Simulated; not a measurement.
# Optical spectrum of TePb, level by level, part 2 of 2

Aim: to see which settings the spectrum of TePb depends on, and what each costs.

DFT, PBE, plane-wave PAW, default files, scalar-relativistic, independent-particle optical response without local fields.

So far. Step 4 (Hybrid HSE06): Against “base functional on a coarse mesh, 6×6×6”: ε∞ goes from 30.7 to 21.2 and the least direct gap goes from 0.730 to 1.11 eV, at 250 times that run's time. Step 5 (Functional r2SCAN): ε∞ goes from 29.3 to 23.4, the least direct gap goes from 0.730 to 1.02 eV, the onset goes from 0.964 to 1.23 eV and the main peak goes from 1.91 to 2.21 eV, at 1.3 times the base run's time.

In doubt: masses and optical values from hybrid runs of this build are listed as unsure, which bears on optical spectra.

## Step 6: Functional LDA (continued)

Level of this step: DFT, LDA, plane-wave PAW, default files, scalar-relativistic, independent-particle optical response without local fields.

The Im ε has structure finer than the step of the table below, so its rows give means over 0.5 eV, whole bins alone (the curve runs from 0 to 20 eV). Peaks (eV: height): base run 1.90: 99.1; functional LDA 1.80: 110.

The runs together. Table of Im ε by photon energy; means over each step:

```csv
photon energy (eV),base run,functional LDA
0.5,0.0200,0.0771
1.0,2.31,3.98
1.5,31.4,47.4
2.0,81.0,79.3
2.5,30.7,26.1
3.0,12.3,10.7
3.5,6.07,5.36
4.0,3.46,3.09
4.5,2.28,2.05
5.0,1.79,1.70
5.5,2.81,2.67
6.0,4.43,4.35
6.5,4.90,5.08
7.0,4.94,4.78
7.5,3.21,3.14
8.0,2.15,2.11
8.5,1.78,1.76
9.0,1.66,1.64
9.5,1.87,1.83
10.0,1.55,1.55
10.5,1.16,1.17
11.0,0.945,0.943
11.5,0.771,0.774
12.0,0.703,0.705
12.5,0.626,0.629
13.0,0.544,0.547
13.5,0.471,0.476
14.0,0.386,0.394
14.5,0.331,0.335
15.0,0.343,0.351
15.5,0.315,0.327
16.0,0.263,0.262
16.5,0.203,0.210
17.0,0.197,0.201
17.5,0.162,0.215
18.0,0.438,0.596
18.5,0.599,0.523
19.0,0.435,0.419
19.5,0.388,0.386
```

ε∞ goes from 29.3 to 32.1, the least direct gap goes from 0.730 to 0.651 eV, the onset goes from 0.964 to 0.887 eV and the main peak goes from 1.91 to 1.82 eV, at about the same cost.

## Step 7: Functional PBEsol

Against step 2, at the same geometry, the functional changes.

This step: DFT, PBEsol, plane-wave PAW, default files, scalar-relativistic, independent-particle optical response without local fields.

File input.yaml:

```yaml
crystal:
  lattice:
    - [0.0, 3.231, 3.231]
    - [3.231, 0.0, 3.231]
    - [3.231, 3.231, 0.0]
  atoms:
    - { symbol: Pb, position: [0.0, 0.0, 0.0] }
    - { symbol: Te, position: [0.5, 0.5, 0.5] }
kpoints:
  mp_grid: { grid: [6, 6, 6] }
scf:
  occupations: { method: fixed }
hamiltonian:
  xc: pbesol
  pseudopotentials: { kind: paw }
output:
  optics:
    e_range: [0, 20]
    de: 0.05
    sigma: 0.1
    nscf_kmesh: { grid: [8, 8, 8] }
    bands: { spectra_wanted_up_to: 20 }
```

Run with:

```sh
dft run input.yaml --threads 4 --pin off --max-ram 8192MiB --backend cpu --events-out ev --progress --plain --runs-dir out
```

Numbers of over 12 decimals in the logs are rounded to 6 here.

The program printed:

```text
[...]
Crystal: 2 atoms, lattice volume = 67.459 Å³
Basis set: ecut = 420 eV, 1363 PW (Γ)
Bands: 19, of which v1, the nominal top of the filled ones, is band 15 counted from 1 (14 counted from 0)
[...]
k-points: 16 of 216
[...]
SCF 1 converged in 8 iterations: F = -18657.190085 eV  dr2 = 3.43e-12
[...]
SCF converged after 8 iterations
Free energy (F): -18657.190085 eV
[...]
Fermi energy:    8.534405 eV
[...]
(head of the table of spectra)
# eps_inf(xx yy zz) = 30.952468 30.952468 30.952468
# eps_inf_bands = all
# eps_inf_summed_bands(xx yy zz) = 30.883429 30.883429 30.883429
# eps_inf_completed(xx yy zz) = 30.952468 30.952468 30.952468
# k_sum = mesh_cells
# eps2_relative_error = 0.0011
# eps_inf_relative_error = 0.0037
# f_sum_n_eff(xx yy zz) = 24.397343 24.397343 24.397343 of n_electrons = 30.000000
# f_sum_n_eff_momentum_only(xx yy zz) = 12.680152 12.680152 12.680152
# n_bands = 49
# n_bands_set_by = photon_energy
# valid_up_to_ev = 28.711544
# evaluated_top_ev = 68.000000
# all_electron_strengths = true
# band_completion = completed
# lanczos_steps = 7
# wanted_up_to_ev = 20.000000
# change_inside_cells = 0.0007 (estimated)
```

It took 23 s on 4 threads of Arm Neoverse V2, shared host; peak memory 0.79 GiB; 91 s of CPU time.

Numbers from this step:

| Item | Value |
| --- | --- |
| electronic dielectric constant ε∞, mean over x, y and z (by symmetry where fewer were run) | 30.95 |
| absorption onset, first axis (α over 10⁴ cm⁻¹, or the direct gap if that lies higher) | 0.9043 eV |
| main peak of Im epsilon, first axis | 1.857 eV |
| centre of weight of the strongest loss peak in the window | 14.28 eV |
| photocurrent from vertical transitions in a film 500 nm thick on a perfect mirror (two passes), AM1.5G, no front reflection, all carriers collected | 53.37 mA/cm² |
| least direct gap on the mesh | 0.6648 eV |
| spectra valid up to | 28.71 eV |
| program's estimate of the k-sum error in Im epsilon | 0.11 % |
| electrons in the f-sum | 24.40 |

The Im ε has structure finer than the step of the table below, so its rows give means over 0.5 eV, whole bins alone (the curve runs from 0 to 20 eV). Peaks (eV: height): base run 1.90: 99.1; functional PBEsol 1.85: 104.

The runs together. The Im ε by photon energy; means over each step:

```csv
photon energy (eV),base run,functional PBEsol
0.5,0.0200,0.0615
1.0,2.31,3.41
1.5,31.4,39.8
2.0,81.0,80.7
2.5,30.7,28.2
3.0,12.3,11.5
3.5,6.07,5.72
4.0,3.46,3.29
4.5,2.28,2.19
5.0,1.79,1.84
5.5,2.81,3.09
6.0,4.43,4.73
6.5,4.90,5.02
7.0,4.94,4.72
7.5,3.21,3.02
8.0,2.15,2.06
8.5,1.78,1.75
9.0,1.66,1.63
9.5,1.87,1.83
10.0,1.55,1.49
10.5,1.16,1.13
11.0,0.945,0.921
11.5,0.771,0.753
12.0,0.703,0.689
12.5,0.626,0.615
13.0,0.544,0.532
13.5,0.471,0.464
14.0,0.386,0.378
14.5,0.331,0.330
15.0,0.343,0.339
15.5,0.315,0.311
16.0,0.263,0.259
16.5,0.203,0.205
17.0,0.197,0.196
17.5,0.162,0.190
18.0,0.438,0.541
18.5,0.599,0.542
19.0,0.435,0.419
19.5,0.388,0.382
```

ε∞ goes from 29.3 to 31.0, the least direct gap goes from 0.730 to 0.665 eV, the onset goes from 0.964 to 0.904 eV and the main peak goes from 1.91 to 1.86 eV, at about the same cost.

## Step 8: The ladder

Times are for 4 threads of Arm Neoverse V2, shared host. The series side by side:

| no. | run | electronic dielectric constant ε∞, mean over x, y and z (by symmetry where fewer were run) | least direct gap on the mesh (eV) | time | memory (GiB) |
| --- | --- | --- | --- | --- | --- |
| 1 | spectrum | 29.31 | 0.7302 | 24 s | 0.79 |
| 2 | base functional on a coarse mesh, 6×6×6 (k not converged) | 30.73 | 0.7305 | 1.5 s | 0.38 |
| 3 | hybrid HSE06 (k not converged) | 21.25 | 1.113 | 6.1 min | 1.5 |
| 4 | functional r2SCAN | 23.43 | 1.017 | 31 s | 0.99 |
| 5 | functional LDA | 32.05 | 0.6505 | 24 s | 0.78 |
| 6 | functional PBEsol | 30.95 | 0.6648 | 23 s | 0.79 |

## Step 9: Results

```json
{
  "electronic dielectric constant ε∞, mean over x, y and z (by symmetry where fewer were run) (independent particles)": "29.3",
  "absorption onset, first axis (α over 10⁴ cm⁻¹, or the direct gap if that lies higher)": "0.964 eV",
  "main peak of Im epsilon, first axis": "1.91 eV",
  "centre of weight of the strongest loss peak in the window, first axis": "14.4 eV",
  "photocurrent from vertical transitions in a film 500 nm thick on a perfect mirror (two passes), AM1.5G, no front reflection, all carriers collected": "51.0 mA/cm²"
}
```

In words: ε∞ moves most in “hybrid HSE06, against base functional on a coarse mesh, 6×6×6” (-31 %), “functional r2SCAN” (-20 %) and “functional LDA” (+9 %). The absorption coefficient passes 10⁴ cm⁻¹ at 0.96 eV, in the infrared, so it absorbs across the visible. Across the runs of step 8 the electronic dielectric constant ε∞, mean over x, y and z (by symmetry where fewer were run) runs from 21.2 (hybrid HSE06 (k not converged)) to 32.1 (functional LDA), while the wall time spans a factor of 250. Excitons and phonon-assisted transitions are missing, and so are local fields; PBE gaps are as a rule too small, which pulls the onset down and ε∞ up, while the missing spin-orbit coupling works the other way with such heavy atoms. In the base run ε includes the program's bounded estimate of what the bands above those summed add. Spin-orbit coupling is left out although heavy atoms are present.

[Logs are printed without paths, hosts, clocks, repeated set-up lines and the standing remarks that a program may print on its own settings, such as how far it seeks lower states.]

[Hosts, paths, dates, database ids (printed as entryN), source tags and the programs' standing remarks are cut or masked in the printed files.]
